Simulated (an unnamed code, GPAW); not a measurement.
# HgI2 (model structure): what the settings do to the optical spectrum, part 2 of 2

Settings are changed, step by step, from a base run on HgI2 (model structure). The cell was made here by substitution or stacking, whether or not such a phase is known. The cell is first relaxed with the unnamed code.

GPAW 26.7.0; DFT, PBE, plane-wave PAW (GPAW data sets), scalar-relativistic, RPA, optical limit.

So far. Step 3 (Ground state): There is a gap, 1.52 eV on this mesh (points off the mesh can give less), so no carriers' term is needed. Step 6 (Tetrahedron sum): The static polarisability goes from 2.86 to 2.85 Å and the strongest peak goes from 5.27 to 5.25 eV.

### 7. Scissors of 2 eV

A scissors shift moves all empty bands up rigidly, as a cheap stand-in for the quasiparticle correction.

The input, df.py:

```python
from gpaw.response.df import DielectricFunction

df = DielectricFunction('full.gpw', frequencies={'type': 'nonlinear', 'domega0': 0.03, 'omega2': 8},
                        ecut=50,
                        eta=0.1,
                        nbands=63,
                        truncation='2D',
                        eshift=2,
                        txt='df.txt')
for direction in ['x']:
    df.get_polarizability(xc='RPA', direction=direction, filename=f'df_{direction}.csv')
```

Launch:

```
> OMP_NUM_THREADS=1 python df.py
```

Numbers of over 12 decimals in the logs are rounded to 6 here.

Log:

```text
Using integrator: PointIntegrator
NonLinearFrequencyDescriptor(from 0.000 to 82.780 eV, 523 points)
Nonperiodic BCs:  [False False  True]
Using integrator: PointIntegrator
NonLinearFrequencyDescriptor(from 0.000 to 82.780 eV, 523 points)
Nonperiodic BCs:  [False False  True]

Calculating chi0 body with:
    Ground state adapter containing:
    Number of spins: 1
    Number of kpoints: 324
    Number of irreducible kpoints: 37
    Number of completely occupied states: 16
    Number of partially occupied states: 16

    Linear response parametrization:
    q_c: [0.0, 0.0, 0.0]
[...]
Calculating chi0 optical extensions with:
    Ground state adapter containing:
    Number of spins: 1
    Number of kpoints: 324
    Number of irreducible kpoints: 37
    Number of completely occupied states: 16
    Number of partially occupied states: 16

    Linear response parametrization:
    Number of frequency points: 523
    Planewave cutoff: 50.0
    Number of bands: 63
    Number of planewaves: 269
    Broadening (eta): 0.1
Integrating chi0 head and wings.

Symmetries of q_c:
    Direct symmetries (Uq -> q): 12
    Indirect symmetries (TUq -> q): 0
In total 12 allowed symmetries.

37 groups of equivalent kpoints. 88.580247% reduction.

Integral kind: spectral function wings
```

Read-outs, printed or worked out from the files:

| Item | Value |
| --- | --- |
| static polarisability along x | 2.011 Å |
| strongest absorbance peak | 7.264 eV |
| peak absorbance | 17.49 % |

The absorbance of the free sheet has structure finer than the step of the table below, so its rows give means over 0.5 eV, whole bins alone (the curve runs from 0 to 17.0 eV). Peaks (eV: height): base run 3.10: 11.1, 4.38: 7.89, 5.27: 13.4, 5.66: 9.38, 6.66: 10.9, 8.58: 8.39; scissors of 2 eV 5.12: 17.0, 6.39: 11.3, 7.27: 17.5, 7.67: 12.2, 8.64: 14.0, 10.59: 10.3.

The runs together. Absorbance of the free sheet against photon energy; means over each step:

```
photon energy (eV)  base run (%)  scissors of 2 eV (%)
               0.5       0.00725               0.00172
               1.0        0.0332               0.00682
               1.5         0.123                0.0166
               2.0         0.710                0.0338
               2.5          3.53                0.0645
               3.0          8.01                 0.126
               3.5          7.68                 0.309
               4.0          5.95                  1.42
               4.5          5.78                  6.17
               5.0          7.69                  12.6
               5.5          9.59                  11.8
               6.0          7.04                  8.86
               6.5          10.2                  8.35
               7.0          9.31                  10.4
               7.5          7.93                  12.7
               8.0          5.76                  9.27
               8.5          7.85                  13.0
               9.0          7.27                  11.8
               9.5          5.91                  10.0
              10.0          5.83                  7.21
              10.5          5.94                  9.64
              11.0          5.54                  8.89
              11.5          5.03                  7.20
              12.0          5.04                  7.04
              12.5          5.29                  7.13
              13.0          4.58                  6.63
              13.5          4.11                  5.99
              14.0          4.31                  5.93
              14.5          4.14                  6.19
              15.0          3.80                  5.34
              15.5          3.68                  4.80
              16.0          3.47                  5.03
              16.5          3.55                  4.84
```

The static polarisability goes from 2.86 to 2.01 Å and the strongest peak goes from 5.27 to 7.26 eV.

### 8. Local-field cutoff, 100 eV

The size of the dielectric matrix is changed.

The input, df.py:

```python
from gpaw.response.df import DielectricFunction

df = DielectricFunction('full.gpw', frequencies={'type': 'nonlinear', 'domega0': 0.03, 'omega2': 8},
                        ecut=100,
                        eta=0.1,
                        nbands=63,
                        truncation='2D',
                        txt='df.txt')
for direction in ['z']:
    df.get_polarizability(xc='RPA', direction=direction, filename=f'df_{direction}.csv')
```

Launch:

```
> OMP_NUM_THREADS=1 python df.py
```

Log:

```text
Using integrator: PointIntegrator
NonLinearFrequencyDescriptor(from 0.000 to 82.780 eV, 523 points)
Nonperiodic BCs:  [False False  True]
Using integrator: PointIntegrator
NonLinearFrequencyDescriptor(from 0.000 to 82.780 eV, 523 points)
Nonperiodic BCs:  [False False  True]

Calculating chi0 body with:
    Ground state adapter containing:
    Number of spins: 1
    Number of kpoints: 324
    Number of irreducible kpoints: 37
    Number of completely occupied states: 16
    Number of partially occupied states: 16

    Linear response parametrization:
    q_c: [0.0, 0.0, 0.0]
    Number of frequency points: 523
    Planewave cutoff: 100.0
    Number of bands: 63
    Number of planewaves: 763
    Broadening (eta): 0.1

Integrating chi0 body.

Symmetries of q_c:
    Direct symmetries (Uq -> q): 12
    Indirect symmetries (TUq -> q): 0
In total 12 allowed symmetries.

37 groups of equivalent kpoints. 88.580247% reduction.

Integral kind: spectral function

Calculating chi0 optical extensions with:
    Ground state adapter containing:
    Number of spins: 1
    Number of kpoints: 324
    Number of irreducible kpoints: 37
    Number of completely occupied states: 16
    Number of partially occupied states: 16

    Linear response parametrization:
    Number of frequency points: 523
    Planewave cutoff: 100.0
    Number of bands: 63
    Number of planewaves: 763
    Broadening (eta): 0.1
Integrating chi0 head and wings.

Symmetries of q_c:
    Direct symmetries (Uq -> q): 12
    Indirect symmetries (TUq -> q): 0
In total 12 allowed symmetries.

37 groups of equivalent kpoints. 88.580247% reduction.

Integral kind: spectral function wings
```

The run ended with an error.

### 9. Fewer bands

Transitions reach only as high as the empty bands summed, and the bands left out also lower the static response.

The input, df.py:

```python
from gpaw.response.df import DielectricFunction

df = DielectricFunction('full.gpw', frequencies={'type': 'nonlinear', 'domega0': 0.03, 'omega2': 8},
                        ecut=50,
                        eta=0.1,
                        nbands=31,
                        truncation='2D',
                        txt='df.txt')
for direction in ['x']:
    df.get_polarizability(xc='RPA', direction=direction, filename=f'df_{direction}.csv')
```

Launch:

```
> OMP_NUM_THREADS=1 python df.py
```

Log:

```text
Using integrator: PointIntegrator
NonLinearFrequencyDescriptor(from 0.000 to 73.623 eV, 511 points)
Nonperiodic BCs:  [False False  True]
Using integrator: PointIntegrator
NonLinearFrequencyDescriptor(from 0.000 to 73.623 eV, 511 points)
Nonperiodic BCs:  [False False  True]

Calculating chi0 body with:
    Ground state adapter containing:
    Number of spins: 1
    Number of kpoints: 324
    Number of irreducible kpoints: 37
    Number of completely occupied states: 16
    Number of partially occupied states: 16

    Linear response parametrization:
    q_c: [0.0, 0.0, 0.0]
[...]
Calculating chi0 optical extensions with:
    Ground state adapter containing:
    Number of spins: 1
    Number of kpoints: 324
    Number of irreducible kpoints: 37
    Number of completely occupied states: 16
    Number of partially occupied states: 16

    Linear response parametrization:
    Number of frequency points: 511
    Planewave cutoff: 50.0
    Number of bands: 31
    Number of planewaves: 269
    Broadening (eta): 0.1
Integrating chi0 head and wings.

Symmetries of q_c:
    Direct symmetries (Uq -> q): 12
    Indirect symmetries (TUq -> q): 0
In total 12 allowed symmetries.

37 groups of equivalent kpoints. 88.580247% reduction.

Integral kind: spectral function wings
```

Read-outs, printed or worked out from the files:

- static polarisability along x: 2.815 Å
- strongest absorbance peak: 5.271 eV
- peak absorbance: 13.40 %

The runs together. Absorbance of the free sheet against photon energy; read off at these points:

```
photon energy (eV)  base run (%)  fewer bands (%)
              0.00             0                0
              0.50       0.00653          0.00646
              1.00        0.0314           0.0311
              1.50         0.108            0.107
              2.00         0.640            0.635
              2.50          3.85             3.79
              3.00          8.65             8.40
              3.10          11.1             10.8
              3.50          7.23             7.18
              4.00          5.83             5.75
              4.50          5.80             6.10
              5.00          6.56             6.54
              5.27          13.4             13.4
              5.50          7.54             7.57
              5.66          9.37             9.41
              6.00          5.88             5.85
              6.50          10.6             10.5
              6.66          10.9                -
              7.00          9.16                -
              7.10          9.89                -
              7.50          7.92                -
              8.00          5.33                -
              8.50          8.26                -
              9.00          7.45                -
              9.50          6.05                -
             10.00          5.77                -
             10.50          6.13                -
             11.00          5.65                -
             11.50          5.00                -
             12.00          5.11                -
             12.50          5.42                -
             13.00          4.49                -
             13.50          3.98                -
             14.00          4.25                -
             14.50          4.11                -
             15.00          3.80                -
             15.50          3.67                -
             16.00          3.52                -
             16.50          3.48                -
```

The static polarisability goes from 2.86 to 2.81 Å and the strongest peak stays at 5.27 eV.

### 10. Coarser mesh, 12×12×1

The spectrum is a sum over the zone, so the mesh is the first thing to converge.

This step: DFT, PBE, plane-wave PAW (GPAW data sets), scalar-relativistic, bands at fixed density (GPAW 26.7.0).

The input, nscf.py:

```python
from ase.dft.bandgap import bandgap
from gpaw import GPAW, FermiDirac

calc = GPAW('gs.gpw').fixed_density(kpts={'size': (12, 12, 1), 'gamma': True}, nbands=69, convergence={'bands': 63},
                                    occupations=FermiDirac(0.001), txt='nscf.txt')
print('gap (eV)', bandgap(calc, output=None)[0])
print('direct gap (eV)', bandgap(calc, direct=True, output=None)[0])
print('top band over the Fermi level (eV)', min(calc.get_eigenvalues(kpt=k)[62] for k in range(len(calc.get_ibz_k_points()))) - calc.get_fermi_level())
calc.write('full.gpw', mode='all')
```

Launch:

```
> OMP_NUM_THREADS=1 python nscf.py
```

Log:

```text
Diagonalizing LCAO Hamiltonian
Converting LCAO to pw mode
convergence criteria:
- Maximum integral of absolute [eigenst]ate change: 4e-08 eV^2 / valence electron
maximum number of iterations: 150

SCF iterations
|iter     |      energy | eigst |  dens |
|iter:   1||             | +3.47 |       |
|iter:   2||             | +2.09 |       |
|iter:   3||             | +1.06 |       |
[...]
|iter:  19||             | -6.90 |       |
|iter:  20||             | -7.14 |       |
|iter:  21||             | -7.46c|       |
SCF steps: 21
  __  _  _
 | _ |_)|_||  |
 |__||  | ||/\| - 26.7.0

Versions:
  Python: 3.12.14
  ASE:    3.29.0
  Numpy:  2.5.5
  Scipy:  1.18.1
  Libxc:  7.0.0

Input parameters:
  mode=PW(ecut=400.0),
  convergence={'bands': 63},
  gpts=array([21, 21, 90]),
  kpts=MonkhorstPack(size=(12, 12, 1), gamma=True),
  maxiter=150,
  nbands=69,
  occupations=Occupations(name='fermi-dirac', width=0.001, fixmagmom=False),
  parallel={},
  xc=XC(name='PBE')

--- standard output ---
gap (eV) 1.515860
direct gap (eV) 1.679931
top band over the Fermi level (eV) 17.022266
```

### 11. Dielectric function on the coarser mesh, 12×12×1

This step: DFT, PBE, plane-wave PAW (GPAW data sets), scalar-relativistic, RPA, optical limit (GPAW 26.7.0).

Changes to df.py since step 9:

```diff
@@ -5,3 +5,3 @@
                         eta=0.1,
-                        nbands=31,
+                        nbands=63,
                         truncation='2D',
```

Launch:

```
> OMP_NUM_THREADS=1 python df.py
```

Log:

```text
Using integrator: PointIntegrator
NonLinearFrequencyDescriptor(from 0.000 to 82.780 eV, 523 points)
Nonperiodic BCs:  [False False  True]
Using integrator: PointIntegrator
NonLinearFrequencyDescriptor(from 0.000 to 82.780 eV, 523 points)
Nonperiodic BCs:  [False False  True]

Calculating chi0 body with:
    Ground state adapter containing:
    Number of spins: 1
    Number of kpoints: 144
    Number of irreducible kpoints: 19
    Number of completely occupied states: 16
    Number of partially occupied states: 16

    Linear response parametrization:
    q_c: [0.0, 0.0, 0.0]
[...]
Calculating chi0 optical extensions with:
    Ground state adapter containing:
    Number of spins: 1
    Number of kpoints: 144
    Number of irreducible kpoints: 19
    Number of completely occupied states: 16
    Number of partially occupied states: 16

    Linear response parametrization:
    Number of frequency points: 523
    Planewave cutoff: 50.0
    Number of bands: 63
    Number of planewaves: 269
    Broadening (eta): 0.1
Integrating chi0 head and wings.

Symmetries of q_c:
    Direct symmetries (Uq -> q): 12
    Indirect symmetries (TUq -> q): 0
In total 12 allowed symmetries.

19 groups of equivalent kpoints. 86.805556% reduction.

Integral kind: spectral function wings
```

This step gave:

```
static polarisability along x : 2.864 Å
```

The sum runs over mesh points 0.14 Å⁻¹ apart with no interpolation, so peaks are partly noise of the mesh and static values carry its error.

The absorbance of the free sheet has structure finer than the step of the table below, so its rows give means over 0.5 eV, whole bins alone (the curve runs from 0 to 17.0 eV). Peaks (eV: height): base run 3.10: 11.1, 4.38: 7.89, 5.27: 13.4, 5.66: 9.38, 6.66: 10.9, 8.58: 8.39; dielectric function on the coarser mesh, 12×12×1 3.18: 11.6, 4.38: 7.95, 5.17: 11.8, 5.47: 14.2, 6.60: 11.0, 8.58: 8.83.

The runs together. The absorbance of the free sheet by photon energy; means over each step:

```
photon energy (eV)  base run (%)  dielectric function on the coarser mesh, 12×12×1 (%)
               0.5       0.00725                                               0.00725
               1.0        0.0332                                                0.0333
               1.5         0.123                                                 0.124
               2.0         0.710                                                 0.712
               2.5          3.53                                                  3.53
               3.0          8.01                                                  8.07
               3.5          7.68                                                  7.54
               4.0          5.95                                                  6.04
               4.5          5.78                                                  5.82
               5.0          7.69                                                  7.48
               5.5          9.59                                                  10.1
               6.0          7.04                                                  6.56
               6.5          10.2                                                  10.3
               7.0          9.31                                                  9.22
               7.5          7.93                                                  8.00
               8.0          5.76                                                  5.74
               8.5          7.85                                                  7.80
               9.0          7.27                                                  7.28
               9.5          5.91                                                  5.93
              10.0          5.83                                                  5.83
              10.5          5.94                                                  5.98
              11.0          5.54                                                  5.46
              11.5          5.03                                                  5.10
              12.0          5.04                                                  5.00
              12.5          5.29                                                  5.35
              13.0          4.58                                                  4.54
              13.5          4.11                                                  4.12
              14.0          4.31                                                  4.27
              14.5          4.14                                                  4.14
              15.0          3.80                                                  3.89
              15.5          3.68                                                  3.53
              16.0          3.47                                                  3.57
              16.5          3.55                                                  3.51
```

The static polarisability stays at 2.86 Å.

### 12. Runs side by side

Missteps, static runs and runs along another axis are left out of this table.

Results by setting:

```
no.                                                                 run  static polarisability along x (Å)
  1                                            dielectric function, RPA                              2.864
  2                                                     tetrahedron sum                              2.853
  3                                                    scissors of 2 eV                              2.011
  4                                                         fewer bands                              2.815
  5  dielectric function on the coarser mesh, 12×12×1 (k not converged)                              2.864
```

### 13. Outcome

* static polarisability along x: 2.86 Å
* strongest absorbance peak: 5.27 eV
* peak absorbance: 13.4 %

**Reading.** The static polarisability moves most in “scissors of 2 eV” (-30 %) and “fewer bands” (-2 %). It changes by under 1 % in “tetrahedron sum” and “dielectric function on the coarser mesh, 12×12×1”. In the base run the highest peak of the absorbance is 13.4 % of normally incident light, at 5.27 eV (E ∥ x, up to 17 eV). Across the runs of step 12 the static polarisability along x runs from 2.01 Å (scissors of 2 eV) to 2.86 Å (dielectric function on the coarser mesh, 12×12×1 (k not converged)). Excitons and phonon-assisted transitions are missing; PBE gaps are as a rule too small, which pulls the onset down and the polarisability up, while the missing spin-orbit coupling works the other way with such heavy atoms. Spin-orbit coupling is left out although heavy atoms are present. The sum runs over mesh points, so small or evenly spaced maxima can still be ripples of the mesh. The curves end at 17 eV, about where the summed bands run out. GPAW gives the polarisability directly, with the Coulomb interaction cut off across the sheet. In this version of GPAW the matrix elements of the optical limit are incomplete, which can lower ε − 1 by up to a tenth where first-row anions or d states rule, and shift it by more in d metals. Besides steps told in other documents, this task had 1 step that the program refused or didn't finish; those not told in a step above aren't shown.

[Machine, clock and banner lines and Python warnings are left out of the logs.]

[Logs are printed without paths, hosts, clocks, repeated set-up lines and the standing remarks that a program may print on its own settings, such as how far it seeks lower states.]

[Hosts, paths, dates, database ids (printed as entryN), source tags and the programs' standing remarks are cut or masked in the printed files.]
